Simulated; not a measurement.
# ZrB2 (P6/mmm) as a reference phase

Aim: the relaxed structure and energy per atom of ZrB2 (P6/mmm), a reference for formation energies.

Method: plane-wave PAW DFT, r2SCAN; relaxation of a reference phase for chemical potentials; PAW set soft_1.

### Step 1. The starting structure

Symmetry: P6/mmm, No. 191, hexagonal system. Conventional cell: a = 3.168 Å, b = 3.168 Å, c = 3.552 Å, α = 90.00°, β = 90.00°, γ = 120.00°. Zr has 12 B at 2.55 Å nearest. B has 3 B at 1.83 Å and 6 Zr at 2.55 Å nearest. Farther neighbours are not listed.

### Step 2. Reference phase

Lattice and positions are set free, within the symmetry that the program keeps.

Input file r2scan/input.yaml:

```yaml
crystal:
  lattice:
    - [3.1675247, 0.0, 0.0]
    - [-1.5837623, 2.7431568, 0.0]
    - [0.0, 0.0, 3.5523881]
  atoms:
    - { symbol: Zr, position: [0.0, 0.0, 0.0] }
    - { symbol: B, position: [0.33333333, 0.66666667, 0.5] }
    - { symbol: B, position: [0.66666667, 0.33333333, 0.5] }
basis:
  ecutwfc: 500
  xc_grid: 2
hamiltonian:
  xc: r2scan
  pseudopotentials: { kind: paw, paw: { folder: soft_1 } }
kpoints:
  mp_grid: { grid: [14, 14, 11] }
scf:
  occupations: { method: fermi_dirac, width: 0.05 }
  max_iter: 150
output:
  forces: true
  stress: true
relax:
  f_tol: 0.01
  max_steps: 60
  cell: {}
checkpoint:
  write: "../r2scan.run"
  compress: false
  write_wavefunctions: false
  write_every: 100000
```

On the command line:

```sh
> dft run input.yaml --threads 4 --pin off --max-ram 6594MiB --backend cpu --events-out ev --progress --plain --runs-dir out
```

Numbers of over 12 decimals in the logs are rounded to 6 here.

What it wrote:

```text
[... repeated set-up lines and file paths are left out, and long positions are rounded to six places ...]
Engine: dft, aarch64-unknown-linux-gnu
Pseudopotentials: kind: paw
Pseudopotential: Zr, paw, valence charge 12, recommended cutoff 500 eV (meta_gga), soft_1/Zr.paw
Pseudopotential: B, paw, valence charge 3, recommended cutoff 500 eV (meta_gga), soft_1/B.paw
Functional definition: r2SCAN
  parameter k0 = 0.174
  parameter k1 = 0.065
  parameter a1 = 4.9479
  exchange = r2scan_x(k0 = k0, k1 = k1, a1 = a1)
  correlation = r2scan_c
Crystal: 3 atoms, lattice volume = 30.867 Å³
Basis set: ecut = 500 eV, 787 PW (Γ), exchange–correlation on 48×48×54 points (8 copies of the dense FFT grid, shifted against one another)
Bands: 13, of which v1, the nominal top of the filled ones, is band 9 counted from 1 (8 counted from 0)
Symmetry: 24 space group operations
Space group: P6/mmm (ITA 191), of the structure as read, at distance tolerance 3.1e-5 Å
k-points: 144 of 2156
Non-local potential: Zr, projectors of the file, l = 0: 3, l = 1: 2, l = 2: 2, l = 3: 1
Non-local potential: B, projectors of the file, l = 0: 2, l = 1: 2, l = 2: 1
PAW form: soft (Blöchl's): semilocal exchange-correlation on the pseudo side does not see the compensation charge
PAW frozen core: Zr, regenerated for the run's functional (the file was generated under x = pbe(κ = 0.804, μ = 0.219515), c = pbe(β = 0.066725))
PAW frozen core: B, regenerated for the run's functional (the file was generated under x = pbe(κ = 0.804, μ = 0.219515), c = pbe(β = 0.066725))
PAW one-centre angular grid: Zr, 590 points (default); XC on 160 Gauss nodes
PAW one-centre angular grid: B, 302 points (default); XC on 223 of its mesh's 2233 points in the sphere
Initial density: superposition of atomic densities (chi_scale 0.1, normalization cell, long waves kept (reshape's long-wave potential 0.00 eV rms))
Initial wavefunctions: pseudopotential atomic-orbital guess
Functional: x = r2scan, c = r2scan; τ floored in thin density (d = 2e-4 eV/Å³)
SCF iter   1: F=—  HF=-4511.603215 eV  |F-HF|=—  |Δ(HF+E_count)|=         —  Δρ=5.46e-2  dr2=1.65e0  dr2_τ=3.30e-1  ethr=3.10e-3  ⟨swp⟩=5.8  Hψ=9872  notcnv=0
preconditioner: auto → none  [metal: Δε(μ)=0.046 eV  Ē_g=10.020 eV  σ=0.050 eV  W_gap=0.21  n_scr=8 (ndim 8)  ℏωp=21.1 eV  f_vac=0.000  D(μ)=0.30/eV (n_scr^D=0)  sad-step TF]
SCF iter   2: F=—  HF=-4511.440282 eV  |F-HF|=—  |Δ(HF+E_count)|=   1.63e-1  Δρ=3.05e-2  dr2=4.73e-1  dr2_τ=1.27e-2  ethr=3.10e-3  ⟨swp⟩=2.9  Hψ=4375  notcnv=0
SCF iter   3: F=—  HF=-4511.355045 eV  |F-HF|=—  |Δ(HF+E_count)|=   8.52e-2  Δρ=2.38e-3  dr2=8.97e-4  dr2_τ=4.82e-4  ethr=2.63e-3  ⟨swp⟩=2.1  Hψ=3225  notcnv=0
SCF iter   4: F=—  HF=-4511.357706 eV  |F-HF|=—  |Δ(HF+E_count)|=   2.66e-3  Δρ=6.37e-4  dr2=7.60e-5  dr2_τ=1.38e-5  ethr=4.98e-6  ⟨swp⟩=2.0  Hψ=4454  notcnv=0
SCF iter   5: F=—  HF=-4511.357776 eV  |F-HF|=—  |Δ(HF+E_count)|=   6.95e-5  Δρ=1.40e-4  dr2=5.25e-6  dr2_τ=4.08e-7  ethr=4.22e-7  ⟨swp⟩=2.0  Hψ=3169  notcnv=0
SCF iter   6: F=—  HF=-4511.357781 eV  |F-HF|=—  |Δ(HF+E_count)|=   5.16e-6  Δρ=3.41e-5  dr2=4.72e-7  dr2_τ=2.97e-8  ethr=2.92e-8  ⟨swp⟩=2.0  Hψ=2786  notcnv=0
SCF iter   7: F=-4511.357781 eV  HF=-4511.357781 eV  |F-HF|=2.72e-8  |Δ(HF+E_count)|=   4.01e-7  Δρ=9.91e-6  dr2=5.26e-8  dr2_τ=4.37e-9  ethr=5.56e-10  ⟨swp⟩=4.9  Hψ=6774  notcnv=0
SCF 1 converged in 7 iterations: F = -4511.357781 eV  dr2 = 5.26e-8
  greatest PAW one-centre occupation: 1.005 electrons in one spin orbital (limit 2), on the Zr atom at site 0 (counted from 0), in its partial waves of l = 0
relax step   1: F+E_penalty+E_count = -4511.35778130 eV  Δ(F+E_penalty+E_count) = +0.000e0 eV  max|allowed force component| = 2.159e-16 eV/Å  Δτ_max = 0.0000 Å  P = -0.042 GPa  Ω = 30.867 Å³  (7 SCF iters, dr2 threshold 1.00e-7 eV, accepted)
[... the SCF cycles and remarks between the steps are left out from here to the last step ...]
relax step   2: F+E_penalty+E_count = -4511.35778928 eV  Δ(F+E_penalty+E_count) = -7.980e-6 eV  max|allowed force component| = 9.252e-17 eV/Å  Δτ_max = 0.0000 Å  P = +0.045 GPa  Ω = 30.855 Å³  energy of the carried Pulay correction = +7.628e-6 eV  (3 SCF iters, dr2 threshold 2.62e-8 eV, accepted)
relax step   3: F+E_penalty+E_count = -4511.35778751 eV  Δ(F+E_penalty+E_count) = +1.771e-6 eV  max|allowed force component| = 7.401e-17 eV/Å  Δτ_max = 0.0000 Å  P = +0.000 GPa  Ω = 30.861 Å³  energy of the carried Pulay correction = +3.799e-6 eV  (2 SCF iters, dr2 threshold 2.33e-8 eV, accepted)
Initial wavefunctions: pseudopotential atomic-orbital guess (no wavefunctions were taken with the density)
iter 1 solved again at ethr=5.04e-8 eV; its pass at ethr=3.10e-3 eV (dr2=9.07e-6 eV) is discarded
SCF iter   1: F=—  HF=-4511.357784 eV  |F-HF|=—  |Δ(HF+E_count)|=         —  Δρ=4.86e-6  dr2=3.81e-9  dr2_τ=1.74e-9  ethr=5.04e-8  ⟨swp⟩=3.1  Hψ=15594  notcnv=0
SCF iter   2: F=—  HF=-4511.357783 eV  |F-HF|=—  |Δ(HF+E_count)|=   4.97e-7  Δρ=2.40e-6  dr2=8.14e-10  dr2_τ=6.10e-11  ethr=2.11e-11  ⟨swp⟩=2.4  Hψ=3306  notcnv=0
SCF iter   3: F=—  HF=-4511.357783 eV  |F-HF|=—  |Δ(HF+E_count)|=  7.34e-10  Δρ=6.80e-7  dr2=1.95e-10  dr2_τ=3.60e-11  ethr=4.52e-12  ⟨swp⟩=2.0  Hψ=2631  notcnv=0
SCF iter   4: F=-4511.357783 eV  HF=-4511.357783 eV  |F-HF|=0.00e0  |Δ(HF+E_count)|=  1.82e-11  Δρ=1.78e-7  dr2=8.81e-12  dr2_τ=6.99e-13  ethr=1.00e-12  ⟨swp⟩=4.2  Hψ=8933  notcnv=0
SCF 4 converged in 4 iterations: F = -4511.357783 eV  dr2 = 8.81e-12
relax step   4: F+E_penalty+E_count = -4511.35778348 eV  Δ(F+E_penalty+E_count) = +4.036e-6 eV  max|allowed force component| = 1.480e-16 eV/Å  Δτ_max = 0.0000 Å  P = +0.000 GPa  Ω = 30.861 Å³  stress off target by 6.11e-4 GPa  SCF on the basis re-selected at this cell (its energy is not comparable with the rows above)  (4 SCF iters)
basis re-selected at this cell: Δ(F+E_penalty+E_count) = +4.036e-6 eV, ΔP = +0.000 GPa vs the last step (what re-selecting the basis moved, of the pressure what is left beyond the Pulay correction that the steps carried, after the strain that the cell walked [...]
SCF converged after 4 iterations
Free energy (F): -4511.357783 eV
Harris-Foulkes:  -4511.357783 eV  (|F-HF|=0.00e0)
Internal energy: -4511.355291 eV  (E = F + TS)
E sigma→0 (E₀):  -4511.356537 eV
Entropy (-TS):   -0.002492 eV (-0.831 meV/atom)
Fermi energy:    15.829668 eV
--- Per-component energies (eV) ---
  E_band       = -38.867560
  E_kinetic    = 417.272185
  E_local      = -527.705825  (includes V_loc(G=0)·N_el)
  E_nonlocal   = 89.076116
  E_hartree    = 178.282907
  E_xc         = -214.852635
  E_vxc        = -288.291086  (∫ρ·V_xc dr)
  E_paw        = -3140.730063  (= ΣΔE_a)
  E_vpaw       = -101.621245  (= ΣTr[D̂ρ^β])
  E_aug_tail   = -0.000009  (compensation charges beyond the density's cutoff)
  E_vtau       = 15.836533  (kinetic-family band-sum trace: ∫τ·v_τ [+ j·A + Jᵃ·Aᵃ] dr)
  E_ewald      = -1312.496340
  E_core_change = -0.201626  (= ΣΔE_core)
  E_smearing   = -0.002492  (= −TS)
  E_closure    = 0.000000  (closes the sum)
  Σ components = -4511.357783   (vs F -4511.357783, Δ=0.00e0)
--- Forces (eV/Å), atoms counted from 1 ---
  atom   1  Zr     0.00000000    -0.00000000     0.00000000
  atom   2  B     -0.00000000    -0.00000000     0.00000000
  atom   3  B      0.00000000     0.00000000     0.00000000
  max |Σ_I F_I| component: 5.55e-17 eV/Å
--- Stress (GPa, compression-positive) ---
        0.000611       0.000000       0.000000
       -0.000000       0.000611       0.000000
        0.000000       0.000000      -0.000016
  P = ⅓ Tr σ = 0.0004 GPa (0.004 kbar)
--- Relaxed structure (3 steps of the walk, 3 accepted, 1 SCFs on fresh bases) ---
  F+E_penalty+E_count = -4511.35778348 eV   max|allowed force component| = 1.480e-16 eV/Å   (the final SCF, on the basis selected at the relaxed cell)
  cell:  # Å, volume = 30.8608 Å³
    - [3.167611, -2.886830327113227e-8, 0.0]
    - [-1.583806, 2.743232, 0.0]
    - [0.0, 0.0, 3.551503]
  atoms:
    - { symbol: Zr, position: [0, 0, 0.0] }
    - { symbol: B, position: [0.333333, 0.666667, 0.5] }
    - { symbol: B, position: [0.666667, 0.333333, 0.5] }
```

Elapsed: 6.9 s, on 4 threads of Arm Neoverse V1, shared host; peak memory 0.39 GiB.

Little changed from the start: no atom moved by 0.005 Å and no cell edge by 0.1 %.

This step gave:

```yaml
energy_per_atom_on_the_program_s_zero: -1503.7855 eV
```

### Step 3. Summary of results

| Property | Result |
| --- | --- |
| formation energy from Zr (hcp) and B (alpha-rhombohedral (B12)) | -1.066 eV/atom |
| volume per atom, start and end | 10.29 and 10.29 Å³ |
| cell vectors at the end, lengths | 3.168, 3.168, 3.552 Å |

In words: The energy per atom is on the program's own zero and has a meaning only in differences between runs alike.

[Logs are printed without paths, hosts, clocks, repeated set-up lines and the standing remarks that a program may print on its own settings, such as how far it seeks lower states.]

[Elemental Th, Pa, Ac and Ra were run at their measured lattice, without relaxation.]

[Hosts, paths, dates, database ids (printed as entryN), source tags and the programs' standing remarks are cut or masked in the printed files.]
